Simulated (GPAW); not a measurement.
# Second-order optical response of CdS (Hawleyite)

Wanted: χ(2) of CdS (Hawleyite) below and across the gap.

Calculated with GPAW 26.7.0; DFT, PBE, plane-wave PAW (GPAW data sets), scalar-relativistic, independent-particle second-harmonic generation.

## Step 1: The starting structure

The structure is cubic, space group F-43m (No. 216). The conventional cell has a = 5.833 Å, b = 5.833 Å, c = 5.833 Å, α = 90.00°, β = 90.00°, γ = 90.00°. Nearest to Cd lie 4 S at 2.53 Å. Nearest to S lie 4 Cd at 2.53 Å. Farther neighbours and most contacts between anions are not listed.

## Step 2: Ground state

First the ground state: is it a metal or has it a gap?

This step: DFT, PBE, plane-wave PAW (GPAW data sets), scalar-relativistic, ground state (GPAW 26.7.0).

Input file gs.py:

```python
from ase import Atoms
from ase.dft.bandgap import bandgap
from gpaw import GPAW, PW, FermiDirac

atoms = Atoms(['Cd', 'S'],
              cell=[[0.000000000000, 2.916500000000, 2.916500000000],
                    [2.916500000000, 0.000000000000, 2.916500000000],
                    [2.916500000000, 2.916500000000, 0.000000000000]],
              scaled_positions=[[0.000000000000, 0.000000000000, 0.000000000000],
                                [0.750000000000, 0.750000000000, 0.750000000000]],
              pbc=[True, True, True])
atoms.calc = GPAW(mode=PW(500), xc='PBE', kpts={'size': (7, 7, 7), 'gamma': True},
                  occupations=FermiDirac(0.05), maxiter=150, txt='gs.txt')
print('energy (eV)', atoms.get_potential_energy())
print('Fermi level (eV)', atoms.calc.get_fermi_level())
print('valence electrons', atoms.calc.get_number_of_electrons())
print('gap (eV)', bandgap(atoms.calc, output=None)[0])
print('direct gap (eV)', bandgap(atoms.calc, direct=True, output=None)[0])
atoms.calc.write('gs.gpw')
```

Started as:

```console
OMP_NUM_THREADS=1 python gs.py
```

Numbers of over 12 decimals in the logs are rounded to 6 here.

The log of the run:

```text
__  _  _
 | _ |_)|_||  |
 |__||  | ||/\| - 26.7.0

Versions:
  Python: 3.12.14
  ASE:    3.29.0
  Numpy:  2.5.5
  Scipy:  1.18.1
  Libxc:  7.0.0

Input parameters:
  mode=PW(ecut=500.0),
  kpts=MonkhorstPack(size=(7, 7, 7), gamma=True),
  maxiter=150,
  occupations=Occupations(name='fermi-dirac', width=0.05, fixmagmom=False),
  xc=XC(name='PBE')

Diagonalizing LCAO Hamiltonian
Converting LCAO to pw mode

[...]
|          1 |        -4.089 |     2.000 |
|          2 |        -4.089 |     2.000 |
[...]
|         11 |        10.092 |     0.000 |
|         12 |        10.092 |     0.000 |

Gap: 1.127 eV
Transition (v -> c):
  (s=0, k=0, n=8, [0.00, 0.00, 0.00]) -> (s=0, k=0, n=9, [0.00, 0.00, 0.00])
No difference between direct/indirect transitions

--- standard output ---
energy (eV) -6.317630
Fermi level (eV) 4.198493
valence electrons 18.0
gap (eV) 1.127277
direct gap (eV) 1.127277
[key lines of the parts left out:]
Converged in 8 steps
Free energy:      -6.317630
dipole moment: (-16.474158, -16.474158, -16.474158)  # |e|*Ang
```

It took 8.1 s on 1 thread of Arm Neoverse V1, shared host; peak memory 0.14 GiB.

Numbers from this step:

```
energy                 : -6.318 eV
Fermi energy           : 4.198 eV
gap on the k-mesh      : 1.127 eV
direct gap on the mesh : 1.127 eV
electrons              : 18
```

There is a gap, 1.13 eV on this mesh (points off the mesh can give less).

## Step 3: Momentum matrix elements

Second-order sums need momentum matrix elements between all pairs of bands on a mesh that isn't folded by the point group.

This step: DFT, PBE, plane-wave PAW (GPAW data sets), scalar-relativistic, bands at fixed density, momentum matrix elements (GPAW 26.7.0).

Input file nlo.py:

```python
from ase.dft.bandgap import bandgap
from gpaw import GPAW, FermiDirac
from gpaw.nlopt.matrixel import make_nlodata

calc = GPAW('gs.gpw').fixed_density(kpts={'size': (10, 10, 10), 'gamma': False}, nbands=27, convergence={'bands': 21},
                                    occupations=FermiDirac(0.001), symmetry={'point_group': False, 'time_reversal': True}, txt='nlo.txt')
print('gap (eV)', bandgap(calc, output=None)[0])
print('direct gap (eV)', bandgap(calc, direct=True, output=None)[0])
print('top band over the Fermi level (eV)', min(calc.get_eigenvalues(kpt=k)[20] for k in range(len(calc.get_ibz_k_points()))) - calc.get_fermi_level())
calc.write('nlo.gpw', mode='all')
make_nlodata('nlo.gpw', ni=0, nf=21).write('mml.npz')
```

Started as:

```console
OMP_NUM_THREADS=1 python nlo.py
```

The log of the run:

```text
Diagonalizing LCAO Hamiltonian
Converting LCAO to pw mode
convergence criteria:
- Maximum integral of absolute [eigenst]ate change: 4e-08 eV^2 / valence electron
maximum number of iterations: 150

SCF iterations
|iter     |      energy | eigst |  dens |
|iter:   1||             | +2.75 |       |
|iter:   2||             | +0.77 |       |
|iter:   3||             | -1.03 |       |
[...]
|iter:   7||             | -6.60 |       |
|iter:   8||             | -7.39 |       |
|iter:   9||             | -8.01c|       |
SCF steps: 9
  __  _  _
 | _ |_)|_||  |
[...]
Versions:
  Python: 3.12.14
  ASE:    3.29.0
  Numpy:  2.5.5
  Scipy:  1.18.1
  Libxc:  7.0.0

Input parameters:
  mode=PW(ecut=500.0),
  convergence={'bands': 21},
  gpts=array([24, 24, 24]),
  kpts=MonkhorstPack(size=(10, 10, 10), gamma=False),
  maxiter=150,
  nbands=27,
  occupations=Occupations(name='fermi-dirac', width=0.001, fixmagmom=False),
  parallel={},
  symmetry=Symmetry(point_group=False),
  xc=XC(name='PBE')

--- standard output ---
gap (eV) 1.366228
direct gap (eV) 1.366228
top band over the Fermi level (eV) 16.494767
At least 0.02 GB of memory is required on master.
Calculating momentum matrix elements for spin channel 0.
13.287544s |----------------------------------------| Time: 6.544s
```

Wall time 5.2 min (1 thread); peak memory 0.62 GiB.

Numbers from this step:

```
direct gap on the mesh : 1.366 eV
```

## Step 4: Second-harmonic generation

The second-order response, which needs sums over three bands.

This step: DFT, PBE, plane-wave PAW (GPAW data sets), scalar-relativistic, independent-particle second-harmonic generation (GPAW 26.7.0).

Input file shg.py:

```python
import numpy as np
from gpaw.mpi import world
from gpaw.nlopt.basic import NLOData
from gpaw.nlopt.shg import get_shg

nlodata = NLOData.load('mml.npz', comm=world)
w = np.linspace(0.05, 6, 121)
for pol in ['xyz']:
    x = get_shg(nlodata, freqs=w, eta=0.05, pol=pol, eshift=0, gauge='lg', out_name=f'shg_{pol}.npy')
    np.savetxt(f'shg_{pol}.txt', np.c_[w, x[1].real * 1e12, x[1].imag * 1e12], fmt='%.5g', header='eV, Re and Im chi(2) in pm/V')
```

Started as:

```console
OMP_NUM_THREADS=1 python shg.py
```

The log of the run:

```text

--- standard output ---
Calculating SHG spectrum (in 1 cores).
Calculation in the lg gauge for element xyz.
At least 60.56 MB of memory is required.
56.742549s |----------------------------------------| Time: 28.392s
```

It took 29 s on 1 thread; peak memory 0.1 GiB.

Read-outs, printed or worked out from the files:

| Property | Result |
| --- | --- |
| largest chi(2) component at low energy | 69.22 pm/V |
| largest chi(2) at a resonance | 396.7 pm/V |

|χ(2)(−2ω;ω,ω)|, xyz against pump photon energy:

pump photon energy (eV), |χ(2)(−2ω;ω,ω)|, xyz (pm/V) and a bar:
```
     0.25         74 ######
     0.50         96 #########
     0.75         78 #######
     1.00         80 #######
     1.25         61 #####
     1.50         62 #####
     1.75        121 ############
     2.00        116 ###########
     2.25         94 #########
     2.50        101 #########
     2.75        111 ##########
     3.00        186 ###################
     3.25        264 ############################
     3.50        226 ########################
     3.75        279 ##############################
     4.00        169 #################
     4.25        175 ##################
     4.50         37 ##
     4.75         64 #####
     5.00         21 
     5.25         49 ###
     5.50        117 ###########
     5.75        118 ###########
     6.00         32 #
```

## Step 5: Shift current

Without inversion, absorption moves charge within the cell, which gives a direct current under uniform light.

This step: DFT, PBE, plane-wave PAW (GPAW data sets), scalar-relativistic, independent-particle shift current (GPAW 26.7.0).

Input file shift.py:

```python
import numpy as np
from gpaw.mpi import world
from gpaw.nlopt.basic import NLOData
from gpaw.nlopt.shift import get_shift

nlodata = NLOData.load('mml.npz', comm=world)
w = np.linspace(0.0, 8, 121)
for pol in ['xyz']:
    x = get_shift(nlodata, freqs=w, eta=0.2, pol=pol, eshift=0, Etol=0.01, out_name=f'shift_{pol}.npy')
    np.savetxt(f'shift_{pol}.txt', np.c_[w, x[1].real * 1e6], fmt='%.5g', header='eV, sigma in uA/V^2')
```

Started as:

```console
OMP_NUM_THREADS=1 python shift.py
```

The log of the run:

```text

--- standard output ---
Calculating shift current (in 1 cores).
Calculation for element xyz.
At least 60.56 MB of memory is required.
2.158642s |----------------------------------------| Time: 0.970s
```

Run time: 1.7 s. Hardware: 1 thread; peak memory 0.1 GiB.

This step gave:

- largest shift conductivity in size: 19.37 uA/V²

Shift-current conductivity, xyz against photon energy:

```tsv
photon energy (eV)	shift-current conductivity, xyz (uA/V²)
0.0	0
0.5	0.138
1.0	0.474
1.5	1.57
2.0	2.34
2.5	2.87
3.0	3.55
3.5	6.63
4.0	8.10
4.5	7.95
5.0	6.91
5.5	10.4
6.0	7.64
6.5	8.23
7.0	18.4
7.5	18.9
8.0	18.6
```

## Step 6: Summary of results

```yaml
largest_chi_2_component_at_low_energy_second_harmonic_generation_xyz: 69.2 pm/V
largest_shift_conductivity_in_size_shift_current: 19.4 uA/V²
```

**Reading.** The largest component at low energy is 69.2 pm/V; the highest resonance of the components run reaches 397 pm/V on the program's fine grid, a height that hangs on mesh and broadening. Heights and fine structure depend on the k-mesh and the broadening typed. These are independent-particle sums without local fields or excitons, and a gap that is too small makes χ(2) too large.

[Machine, clock and banner lines and Python warnings are left out of the logs.]

[Logs are printed without paths, hosts, clocks, repeated set-up lines and the standing remarks that a program may print on its own settings, such as how far it seeks lower states.]

[Hosts, paths, dates, database ids (printed as entryN), source tags and the programs' standing remarks are cut or masked in the printed files.]
